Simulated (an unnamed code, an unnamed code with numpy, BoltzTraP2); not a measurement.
# Carriers in SiC (Moissanite 6H), part 2 of 3

Wanted: the gap, valleys, effective masses and constant-relaxation-time transport of SiC (Moissanite 6H).

unnamed code; DFT PBEsol, scalar-relativistic, plane waves, PAW.

So far. Step 4 (Band mesh and path): On this path the gap is indirect, 1.92 eV, with the valence top at Γ and the conduction bottom between L and M. The least direct gap is 3.03 eV. Step 7 (Curvature at the band edges): The refined gap is 1.919 eV, 8 meV under the value on the ground-state mesh, which misses an extremum.

The database entry behind the starting cell differs from later determinations by our own check (an axis about 0.5 % long against later determinations), so it need not match the best structure at ambient conditions.

## (8) Transport from the interpolated bands

Boltzmann transport with one relaxation time: doping only moves the chemical potential, and τ drops out of the Seebeck and Hall coefficients.

This step: DFT PBEsol, scalar-relativistic, plane waves, PAW (unnamed code with numpy post-processing).

This step gave:

```yaml
hole_density_of_states_mass_at_300_k: 2.72 m_e, all valleys
electron_density_of_states_mass_at_300_k: 1.93 m_e, all valleys; rough where light
gap_used: 1.919 eV
```

Rigid bands, constant relaxation time; rows that the mesh does not resolve are left out; y agrees with x. Transport, by row, the first 40 of 48 rows:

```
T (K)  doping (cm^-3, + holes)  mu - E_VBM (eV)  S x (uV/K)  S z (uV/K)  sigma/tau x (1/(Ω m s))  sigma/tau z (1/(Ω m s))  kappa_e/tau x (W/(m K s))  kappa_e/tau z (W/(m K s))  S² sigma/tau x (W/(m K² s))  S² sigma/tau z (W/(m K² s))  R_H, B along z (cm³/C)  Lorenz number (1e-8 V²/K²)  conductivity mass (m_e)  minority/majority carriers  mean S with tau ~ 1/DOS (uV/K)
  300                 -1.00e21            2.135       -45.9       -16.9                  7.62e19                  1.04e19                    5.25e14                    6.90e13                      1.60e11                       2.94e9                -0.00476                        2.29                     0.52                    1.50e-37                           -33.3
  300                 -3.00e20            2.005       -98.8       -95.1                  2.33e19                  4.30e18                    1.47e14                    2.41e13                      2.27e11                      3.88e10                 -0.0158                        2.09                    0.498                    7.70e-35                           -76.3
  300                 -1.00e20            1.946        -175      -169.5                  7.77e18                  1.45e18                    4.44e13                    8.31e12                      2.38e11                      4.16e10                 -0.0467                         1.9                    0.497                    2.30e-33                          -145.7
  300                 -3.00e19            1.903      -271.8      -259.9                  2.33e18                  4.53e17                    1.27e13                    2.51e12                      1.72e11                      3.06e10                  -0.155                        1.81                    0.496                    4.00e-32                          -237.1
  300                 -1.00e19            1.872      -364.4      -350.1                  7.76e17                  1.54e17                    4.15e12                    8.38e11                      1.03e11                      1.89e10                  -0.462                        1.78                    0.496                    4.10e-31                            -328
  300                 -3.00e18            1.839      -467.4      -452.3                  2.33e17                  4.66e16                    1.24e12                    2.51e11                      5.09e10                       9.53e9                   -1.54                        1.77                    0.495                    4.70e-30                          -430.4
  300                 -1.00e18            1.811      -561.9      -546.5                  7.76e16                  1.56e16                    4.11e11                    8.37e10                      2.45e10                       4.65e9                   -4.62                        1.77                    0.495                    4.30e-29                          -524.6
  300                 -1.00e17            1.751      -760.2      -744.7                  7.76e15                  1.56e15                    4.11e10                     8.37e9                       4.48e9                       8.64e8                   -46.2                        1.77                    0.495                    4.30e-27                          -722.9
  300                  1.00e17           0.1816       792.9       787.5                  2.14e15                  2.62e15                    1.18e10                    1.17e10                       1.35e9                       1.62e9                      67                        1.71                     1.22                    4.30e-27                           750.2
  300                  1.00e18            0.122       594.5       589.1                  2.14e16                  2.62e16                    1.18e11                    1.17e11                       7.58e9                       9.09e9                     6.7                        1.71                     1.22                    4.30e-29                           551.7
  300                  3.00e18           0.0934       499.9       494.4                  6.44e16                  7.86e16                    3.56e11                    3.51e11                      1.61e10                      1.92e10                    2.23                        1.71                     1.22                    4.70e-30                             457
  300                  1.00e19           0.0614       396.4       390.5                  2.15e17                  2.63e17                    1.20e12                    1.18e12                      3.38e10                      4.01e10                   0.667                        1.72                     1.22                    4.10e-31                             353
  300                  3.00e19           0.0306       302.7       295.6                  6.50e17                  7.96e17                    3.68e12                    3.61e12                      5.95e10                      6.95e10                    0.22                        1.74                     1.21                    4.20e-32                           257.9
  300                  1.00e20          -0.0088       203.4       192.1                  2.19e18                  2.69e18                    1.30e13                    1.27e13                      9.08e10                      9.92e10                  0.0637                        1.83                     1.19                    2.70e-33                           154.2
  300                  3.00e20          -0.0589       126.8       105.1                  6.52e18                  7.60e18                    4.22e13                    4.02e13                      1.05e11                      8.39e10                  0.0194                        2.01                     1.23                    1.30e-34                            70.5
  300                  1.00e21          -0.1456        71.9        43.5                  2.00e19                  1.74e19                    1.40e14                    1.15e14                      1.03e11                      3.29e10                 0.00619                        2.29                     1.47                    1.40e-36                            32.8
  600                 -1.00e21            2.128       -83.6       -48.1                  7.53e19                  9.58e18                    9.29e14                    1.11e14                      5.25e11                      2.21e10                -0.00477                        2.05                    0.528                    3.70e-19                           -65.7
  600                 -3.00e20            1.985      -163.8      -139.6                  2.31e19                  3.84e18                    2.62e14                    3.33e13                      6.18e11                      7.49e10                 -0.0158                        1.86                    0.508                    2.00e-17                            -133
  600                 -1.00e20            1.904      -250.7      -231.1                  7.72e18                  1.34e18                    8.31e13                    1.12e13                      4.85e11                      7.19e10                 -0.0472                        1.76                    0.504                    2.80e-16                          -216.9
  600                 -3.00e19            1.833      -351.8      -332.9                  2.32e18                  4.11e17                    2.44e13                    3.38e12                      2.87e11                      4.55e10                  -0.157                        1.72                    0.503                    3.70e-15                          -316.4
  600                 -1.00e19            1.774      -445.7      -426.9                  7.73e17                  1.38e17                    8.08e12                    1.13e12                      1.54e11                      2.51e10                  -0.471                        1.71                    0.502                    3.50e-14                          -409.9
  600                 -3.00e18            1.711      -549.2      -530.4                  2.32e17                  4.14e16                    2.42e12                    3.39e11                      6.99e10                      1.16e10                   -1.57                        1.71                    0.502                    3.90e-13                          -513.2
  600                 -1.00e18            1.654      -643.8      -624.9                  7.73e16                  1.38e16                    8.06e11                    1.13e11                      3.20e10                       5.39e9                    -4.7                        1.71                    0.502                    3.60e-12                          -607.7
  600                 -1.00e17            1.535      -842.2      -823.3                  7.73e15                  1.38e15                    8.06e10                    1.13e10                       5.48e9                       9.36e8                     -47                        1.71                    0.502                    3.60e-10                          -806.1
  600                  1.00e17           0.4101         889       858.4                  2.11e15                  2.22e15                    2.51e10                    1.99e10                       1.67e9                       1.63e9                    62.9                        1.81                     1.31                    3.60e-10                           822.5
  600                  1.00e18            0.291       690.7         660                  2.11e16                  2.22e16                    2.51e11                    1.99e11                      1.01e10                       9.66e9                    6.29                        1.82                     1.31                    3.60e-12                           624.1
  600                  3.00e18            0.234       596.1       565.4                  6.32e16                  6.65e16                    7.53e11                    5.96e11                      2.25e10                      2.13e10                     2.1                        1.82                     1.31                    3.90e-13                           529.5
  600                  1.00e19           0.1712       492.6       461.8                  2.11e17                  2.21e17                    2.51e12                    1.99e12                      5.11e10                      4.72e10                   0.629                        1.82                     1.32                    3.50e-14                             426
  600                  3.00e19           0.1129       398.7       367.5                  6.32e17                  6.60e17                    7.57e12                    5.99e12                      1.00e11                      8.91e10                   0.209                        1.83                     1.32                    3.80e-15                           331.9
  600                  1.00e20           0.0456       297.9       265.4                  2.10e18                  2.15e18                    2.55e13                    2.02e13                      1.86e11                      1.52e11                  0.0624                        1.87                     1.33                    3.10e-16                           230.7
  600                  3.00e20          -0.0251       211.5       176.6                  6.23e18                  6.03e18                    7.77e13                    6.19e13                      2.79e11                      1.88e11                  0.0207                        1.96                     1.37                    2.60e-17                           145.2
  600                  1.00e21          -0.1296       131.9        99.2                  2.01e19                  1.59e19                    2.63e14                    2.07e14                      3.50e11                      1.57e11                 0.00659                        2.18                     1.51                    1.00e-18                            80.2
  900                 -1.00e21            2.116        -113       -78.8                  7.40e19                  8.84e18                    1.25e15                    1.47e14                      9.45e11                      5.50e10                 -0.0048                        1.87                    0.539                    7.20e-13                           -93.8
  900                 -3.00e20            1.952      -204.4      -171.8                  2.27e19                  3.36e18                    3.55e14                    4.17e13                      9.50e11                      9.92e10                 -0.0159                        1.71                     0.52                    2.00e-11                          -174.8
  900                 -1.00e20            1.846      -295.1        -265                  7.61e18                  1.19e18                    1.16e14                    1.37e13                      6.63e11                      8.33e10                 -0.0475                        1.66                    0.515                    2.40e-10                          -262.6
  900                 -3.00e19            1.745      -397.5      -368.2                  2.29e18                  3.63e17                    3.43e13                    4.08e12                      3.62e11                      4.92e10                  -0.158                        1.63                    0.514                     2.90e-9                          -363.9
  900                 -1.00e19            1.658      -491.8      -462.7                  7.63e17                  1.22e17                    1.14e13                    1.36e12                      1.85e11                      2.60e10                  -0.474                        1.63                    0.513                     2.60e-8                          -457.8
  900                 -3.00e18            1.564      -595.4      -566.4                  2.29e17                  3.65e16                    3.41e12                    4.08e11                      8.12e10                      1.17e10                   -1.58                        1.63                    0.513                     3.00e-7                          -561.3
  900                 -1.00e18            1.478        -690      -661.1                  7.63e16                  1.22e16                    1.14e12                    1.36e11                      3.63e10                       5.32e9                   -4.74                        1.63                    0.513                     2.70e-6                          -655.9
  900                 -1.00e17              1.3      -888.2      -858.5                  7.63e15                  1.22e15                    1.17e11                    1.63e10                       6.02e9                       8.98e8                   -47.4                        1.69                    0.513                     2.70e-4                          -854.2
```

Mean of the diagonal. Table of Seebeck coefficient by p-type doping:

```
p-type doping (cm^-3)  300 K (μV/K)  600 K (μV/K)  900 K (μV/K)
               1.0e17           791           879           936
               1.0e18           593           680           740
               3.0e18           498           586           645
               1.0e19           394           482           542
               3.0e19           300           388           447
               1.0e20           200           287           345
               3.0e20           120           200           255
               1.0e21          62.4           121           167
```

The density of states by energy, zero at the valence-band maximum; read off at these points:

energy (eV), density of states (states/eV/cell) and a bar:
```
    -1.40       6.68 #############################
    -1.32       7.01 ##############################
    -1.20       5.94 #########################
    -1.00       4.07 #################
    -0.80       3.57 ###############
    -0.60       2.69 ############
    -0.40       2.09 #########
    -0.20       1.76 ########
     0.00       0.28 #
     0.20       0.00 
     0.40       0.00 
     0.60       0.00 
     0.80       0.00 
     1.00       0.00 
     1.20       0.00 
     1.40       0.00 
     1.60       0.00 
     1.80       0.00 
     2.00       0.52 ##
     2.20       0.86 ####
     2.40       0.91 ####
     2.60       1.11 #####
     2.80       1.13 #####
     3.00       1.50 ######
     3.20       1.89 ########
     3.40       2.44 ##########
```

Settings: bands on 18×18×4 points, 760 star functions (5 a point), sums on 125×125×20; no shift of the gap.

The thermal density-of-states mass of electrons, 1.9 mₑ, agrees with 2.1 mₑ from the curvature and the valley count.

Wall times in the study that this comes from, which may hold more runs than are used here (unnamed code, PBEsol, SiC, 12 atoms, cutoff 420 eV), all on 4 threads of Arm Neoverse V2, shared host:

| run | k-mesh | dense mesh | runs | wall time |
| --- | --- | --- | --- | --- |
| SCF | 6×6×2 | – | 1 | 1.7 s |
| relaxation of atoms | 12×12×2 | – | 1 | 18 s |
| SCF | 12×12×2 | – | 1 | 8.7 s |
| SCF, dense-mesh levels and bands, from a saved state | 12×12×2 | 18×18×4 | 1 | 20 s |
| SCF and states at listed k-points, from a saved state | 12×12×2 | – | 3 | 6.2 to 15 s each |

(Continued in part 3 of 3.)

[Launcher and loader lines and one remark on files are left out of these logs.]

[Logs are printed without paths, hosts, clocks, repeated set-up lines and the standing remarks that a program may print on its own settings, such as how far it seeks lower states.]

[Hosts, paths, dates, database ids (printed as entryN), source tags and the programs' standing remarks are cut or masked in the printed files.]
